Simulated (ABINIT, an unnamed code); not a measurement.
# Quasiparticle gap of CaH2O2 (C2) in ABINIT, part 3 of 3

Aim: the G0W0 gap of CaH2O2 (C2) on LDA, step by step.

ABINIT 10.8.3; LDA and many-body steps on it, plane waves. Known limits of the many-body steps: not at the basis limit; coarse k mesh.

So far. Step 3 (Bands along the symmetry lines): The gap is 3.933 eV, as in the run before at this level. Step 4 (Empty states on the mesh, 4×4×2 mesh, 43 bands): On this mesh the gap is 3.933 eV.

**5. Screening, 4×4×2 mesh, 39 bands, screening to 98 eV**

The RPA dielectric matrix is built and inverted for each q.

This step: RPA screening on LDA, plane waves, norm-conserving pseudopotentials.

run.abi reads:

```
acell 3*1.0 Angstrom
rprim 
  3.158491000000 -1.795717000000 0.000000000000
  3.158491000000 1.795717000000 -0.000000000000
  -0.632559000000 -0.000000000000 4.971124000000
ntypat 3
znucl 20 1 8
natom 5
typat 1 2 2 3 3
xred 
  0.945035000000 0.054965000000 0.000000000000
  0.146910000000 0.430865000000 0.583473000000
  0.569135000000 0.853090000000 0.416527000000
  0.254064000000 0.361237000000 0.769702000000
  0.638763000000 0.745936000000 0.230298000000
pp_dirpath "pseudos"
pseudos "Ca.upf, H.upf, O.upf"
ecut 36
ngkpt 4 4 2
nshiftk 1
shiftk 0 0 0
kptopt 1
chksymbreak 0
istwfk *1
occopt 1
irdwfk 1
optdriver 3
nband 39
ecuteps 3.6
inclvkb 2
awtr 1
symchi 1
indata_prefix "in"
outdata_prefix "out"
tmpdata_prefix "tmp"
```

Started as:

```bash
> OMP_NUM_THREADS=1 mpirun -n 4 abinit run.abi > log
```

Numbers of over 12 decimals in the logs are rounded to 6 here.

Log:

```text
.Version 10.8.3 of ABINIT. v10.8.2 released Aug 2026.

 Symmetries : space group C2 (#  5); Bravais mC (1-face-center monocl.)
[... echo of the input left out ...]
== DATASET  1 ==================================================================
-   mpi_nproc: 4, omp_nthreads: 1 (-1 if OMP is not activated)

--- !DatasetInfo
iteration_state: {dtset: 1, }
dimensions: {natom: 5, nkpt: 14, mband: 39, nsppol: 1, nspinor: 1, nspden: 1, mpw: 3966, }
cutoff_energies: {ecut:  36.0, pawecutdg:  -1.0, }
electrons: {nelect:   2.40000000E+01, charge:   0.00000000E+00, occopt:   1.00000000E+00, tsmear:   1.00000000E-02, }

 SCREENING: Calculation of the susceptibility and dielectric matrices

 Based on a program developped by R.W. Godby, V. Olevano, G. Onida, and L. Reining.
 Incorporated in ABINIT by V. Olevano, G.-M. Rignanese, and M. Torrent.
.Using double precision arithmetic ; gwpc =  8

[... cell and pseudopotentials left out ...]
--------------------------------------------------------------------------------

 ==== K-mesh for the wavefunctions ====
 Number of points in the irreducible wedge :    14
[... list of points left out ...]
 Together with  2 symmetry operations and time-reversal symmetry
 yields    32 points in the full Brillouin Zone.

 ==== Q-mesh for the screening function ====
 Number of points in the irreducible wedge :    14
[... list of points left out ...]
 Together with  2 symmetry operations and time-reversal symmetry
 yields    32 points in the full Brillouin Zone.

 setmesh: FFT mesh size selected  =    25x   25x   36
          total number of points  =        22500

 vcoul_init : cutoff-mode = AUXILIARY_FUNCTION
 q-points for optical limit:   1
     1)      0.000010    0.000020    0.000030

- screening: taking advantage of time-reversal symmetry
- Maximum band index for partially occupied states nbvw = 12
- Remaining bands to be divided among processors   nbcw = 27
- Number of bands treated by each node ~6

 Number of electrons calculated from density =   24.0000; Expected =   24.0000
 average of density, n =  0.063069
 r_s =    1.5585
 omega_plasma =   24.2249 [eV]

 calculating chi0 at frequencies [eV] :
  1    0.000000E+00    0.000000E+00
  2    0.000000E+00    2.422489E+01

--------------------------------------------------------------------------------
  q-point number  1        q = ( 0.000000, 0.000000, 0.000000) [r.l.u.]
--------------------------------------------------------------------------------
[... chi0 elements left out ...]
 For q-point:  0.000010 0.000020 0.000030
  dielectric constant =   2.5932
  dielectric constant without local fields =   2.8327

  Average fulfillment of the sum rule on Im[epsilon] for q-point    1 :     37.62  [%]
[... wings left out ...]
  q-point number  2        q = ( 0.250000, 0.000000, 0.000000) [r.l.u.]
--------------------------------------------------------------------------------
[... chi0 elements left out ...]
  Average fulfillment of the sum rule on Im[epsilon] for q-point    2 :     51.47  [%]

 [... 12 further q-points ...]
```

Numbers from this step:

```yaml
eps_infinity_with_local_fields_on_this_mesh_along_the_program_s_q_direction: 2.593
the_same_without_local_fields: 2.833
plasma_frequency: 24.22 eV
plane_waves_in_the_screening_matrix: 115
```

Local fields lower ε∞ by 8 %. On a Γ-centred mesh this coarse the value itself is usually too large, while a short band sum pulls it down.

**6. Self-energy, 4×4×2 mesh, 39 bands, screening to 98 eV**

The self-energy is evaluated for the states that the input lists, and the levels follow from it, in one-shot runs by the linearised quasiparticle equation.

This step: G0W0 on LDA, plane waves, norm-conserving pseudopotentials.

run.abi, as its differences from that of step 5:

```diff
@@ -26,8 +26,17 @@
 irdwfk 1
-optdriver 3
+optdriver 4
 nband 39
+gwcalctyp 0
+ecutsigx 36
+symsigma 1
+nkptgw 2
+kptgw 
+  0.0000000000 0.0000000000 0.5000000000
+  0.0000000000 0.0000000000 0.0000000000
+bdgw 
+  11 14
+  11 14
 ecuteps 3.6
-inclvkb 2
-awtr 1
-symchi 1
+irdscr 1
+ppmodel 1
 indata_prefix "in"
```

Log:

```text
.Version 10.8.3 of ABINIT. v10.8.2 released Aug 2026.

 Symmetries : space group C2 (#  5); Bravais mC (1-face-center monocl.)
[... echo of the input left out ...]
== DATASET  1 ==================================================================
-   mpi_nproc: 4, omp_nthreads: 1 (-1 if OMP is not activated)

--- !DatasetInfo
iteration_state: {dtset: 1, }
dimensions: {natom: 5, nkpt: 14, mband: 39, nsppol: 1, nspinor: 1, nspden: 1, mpw: 3966, }
cutoff_energies: {ecut:  36.0, pawecutdg:  -1.0, }
electrons: {nelect:   2.40000000E+01, charge:   0.00000000E+00, occopt:   1.00000000E+00, tsmear:   1.00000000E-02, }

 SIGMA: Calculation of the GW corrections

 Based on a program developped by R.W. Godby, V. Olevano, G. Onida, and L. Reining.
 Incorporated in ABINIT by V. Olevano, G.-M. Rignanese, and M. Torrent.
.Using double precision arithmetic ; gwpc =  8

[... cell and pseudopotentials left out ...]
--------------------------------------------------------------------------------

 ==== K-mesh for the wavefunctions ====
 Number of points in the irreducible wedge :    14
[... list of points left out ...]
 Together with  2 symmetry operations and time-reversal symmetry
 yields    32 points in the full Brillouin Zone.

 ==== Q-mesh for screening function ====
 Number of points in the irreducible wedge :    14
[... list of points left out ...]
 Together with  2 symmetry operations and time-reversal symmetry
 yields    32 points in the full Brillouin Zone.

 vcoul_init : cutoff-mode = AUXILIARY_FUNCTION
 q-points for optical limit:   1
     1)      0.000010    0.000020    0.000030
 setmesh: FFT mesh size selected  =    40x   40x   54
          total number of points  =        86400

 Number of electrons calculated from density =   24.0000; Expected =   24.0000
 average of density, n =  0.063069
 r_s =    1.5585
 omega_plasma =   24.2249 [eV]

 === KS Band Gaps ===
  >>>> For spin  1
   Minimum direct gap =   3.9871 [eV], located at k-point      :   0.0000  0.0000  0.0000
   Fundamental gap    =   3.9330 [eV], Top of valence bands at :   0.0000  0.0000  0.5000
                                       Bottom of conduction at :   0.0000  0.0000  0.0000
 SIGMA fundamental parameters:
 PLASMON POLE MODEL  1
 number of plane-waves for SigmaX                 3933
 number of plane-waves for SigmaC and W            115
 number of plane-waves for wavefunctions          3933
 number of bands                                    39
 number of independent spin polarizations            1
 number of spinorial components                      1
 number of k-points in IBZ                          14
 number of q-points in IBZ                          14
 number of symmetry operations                       2
 number of k-points in BZ                           32
 number of q-points in BZ                           32
 number of frequencies for dSigma/dE                 9
 frequency step for dSigma/dE [eV]                0.25
 number of omega for Sigma on real axis              0
 max omega for Sigma on real axis  [eV]           0.00
 zcut for avoiding poles [eV]                     0.10

 EPSILON^-1 parameters (SCR file):
 dimension of the eps^-1 matrix on file            115
 dimension of the eps^-1 matrix used               115
 number of plane-waves for wavefunctions          3933
 number of bands                                    39
 number of q-points in IBZ                          14
 number of frequencies                               2
 number of real frequencies                          1
 number of imag frequencies                          1

 matrix elements of self-energy operator (all in [eV])

 Perturbative Calculation

--- !SelfEnergy_ee
iteration_state: {dtset: 1, }
kpoint     : [   0.000,    0.000,    0.500, ]
spin       : 1
KS_gap     :    5.447
QP_gap     :    8.300
Delta_QP_KS:    2.853
data: !SigmaeeData |
     Band     E0 <VxcDFT>   SigX SigC(E0)      Z dSigC/dE  Sig(E)    E-E0       E
       11   0.087 -18.686 -24.575   4.570   0.795  -0.259 -19.734  -1.048  -0.961
       12   0.431 -19.181 -25.136   4.672   0.795  -0.259 -20.200  -1.019  -0.588
       13   5.878 -11.059  -6.217  -2.694   0.854  -0.171  -9.225   1.834   7.712
       14   7.469 -12.071  -5.541  -3.215   0.858  -0.165  -9.226   2.844  10.313

--- !SelfEnergy_ee
iteration_state: {dtset: 1, }
kpoint     : [   0.000,    0.000,    0.000, ]
spin       : 1
KS_gap     :    3.987
QP_gap     :    6.603
Delta_QP_KS:    2.616
data: !SigmaeeData |
     Band     E0 <VxcDFT>   SigX SigC(E0)      Z dSigC/dE  Sig(E)    E-E0       E
       11   0.355 -19.064 -24.992   4.642   0.795  -0.258 -20.086  -1.022  -0.667
       12   0.377 -19.154 -24.955   4.573   0.795  -0.257 -20.130  -0.976  -0.599
       13   4.364 -10.110  -5.481  -2.729   0.863  -0.159  -8.470   1.640   6.004
       14   7.913 -14.283  -7.085  -3.273   0.850  -0.177 -10.948   3.336  11.249

== END DATASET(S) ==============================================================
================================================================================

 -outvars: echo values of variables after computation  --------
           etotal      0.0000000000E+00
            nband          39
             nkpt          14
          spgroup           5
 [... the other variables as echoed above ...]

 Calculation completed.
```

This step gave:

* G0W0 gap on the points computed: 6.592 eV
* starting gap on the mesh: 3.933 eV
* k of the valence top: 0, 0, 0.5
* k of the conduction bottom: 0, 0, 0
* Z at the valence top: 0.795
* Z at the conduction bottom: 0.863
* least direct G0W0 gap on the computed points: 6.603 eV

The gap on the mesh goes from 3.93 eV to 6.59 eV, a correction of +2.66 eV.

Limits: finite bands, cutoff and mesh; coarse k mesh. v1 is the top filled band, c1 the lowest empty one. The levels before and after the correction (eV, zero at the valence-band top of each column):

```csv
,conduction bottom,valence top
Kohn-Sham,3.93,0.00
G0W0,6.59,0.00
```

```
                  level  energy (eV)
Kohn-Sham  (0 0 0.5) v2       -0.344
Kohn-Sham  (0 0 0.5) v1        0.000
Kohn-Sham  (0 0 0.5) c1        5.447
Kohn-Sham  (0 0 0.5) c2        7.037
Kohn-Sham          Γ v2       -0.076
Kohn-Sham          Γ v1       -0.054
Kohn-Sham          Γ c1        3.933
Kohn-Sham          Γ c2        7.482
     G0W0  (0 0 0.5) v2       -0.373
     G0W0  (0 0 0.5) v1        0.000
     G0W0  (0 0 0.5) c1        8.300
     G0W0  (0 0 0.5) c2       10.901
     G0W0          Γ v2       -0.079
     G0W0          Γ v1       -0.011
     G0W0          Γ c1        6.592
     G0W0          Γ c2       11.837
```

**8. Summary of results**

```yaml
lda_gap: 3.93 eV, indirect
g0w0_gap_on_the_mesh: 6.59 eV
gw_settings: 4×4×2 mesh, 39 bands, screening to 98 eV, Godby-Needs plasmon pole
known_limits: not at the basis limit; coarse k mesh
```

**Reading.** G0W0 moves the gap on the mesh from 3.93 eV to 6.59 eV (+2.66 eV), with Z of 0.80 and 0.86 at the edges. Local fields lower the RPA ε∞ on this mesh from 2.83 to 2.59; a Γ-centred mesh this coarse tends to raise both, most where the direct gap is narrow, while a short band sum lowers them. Only 2 of the mesh's irreducible points were corrected, so a valley elsewhere could overtake. Bands and cutoff are finite, so the gap is not at the basis limit. The miss can reach some tenths of an eV and take either sign; the mesh is an error of its own. In the G0W0 run levels were corrected at 2 k points alone, so a gap called «on the mesh» is the least over those, and an edge elsewhere would be missed. The 4×4×2 mesh is coarse for this cell, which bears on the long-range parts of exchange and screening.

[Paths, hosts, dates, memory and timing lines, banners, echoed tables and standing remarks are left out of the program output.]

[Logs are printed without paths, hosts, clocks, repeated set-up lines and the standing remarks that a program may print on its own settings, such as how far it seeks lower states.]

[Runs of the session that timed out or met a known fault of the program may be left out.]

[Hosts, paths, dates, database ids (printed as entryN), source tags and the programs' standing remarks are cut or masked in the printed files.]

[G0W0 gaps are taken among the corrected bands and points alone; a level outside them can change the order at an edge.]

[Where the unnamed code stands beside ABINIT at settings called matched, ABINIT's density can come from a denser mesh and the files from another edition; pairs whose starting gaps differed by over 0.03 eV were left out, so agreement reads better than it is.]
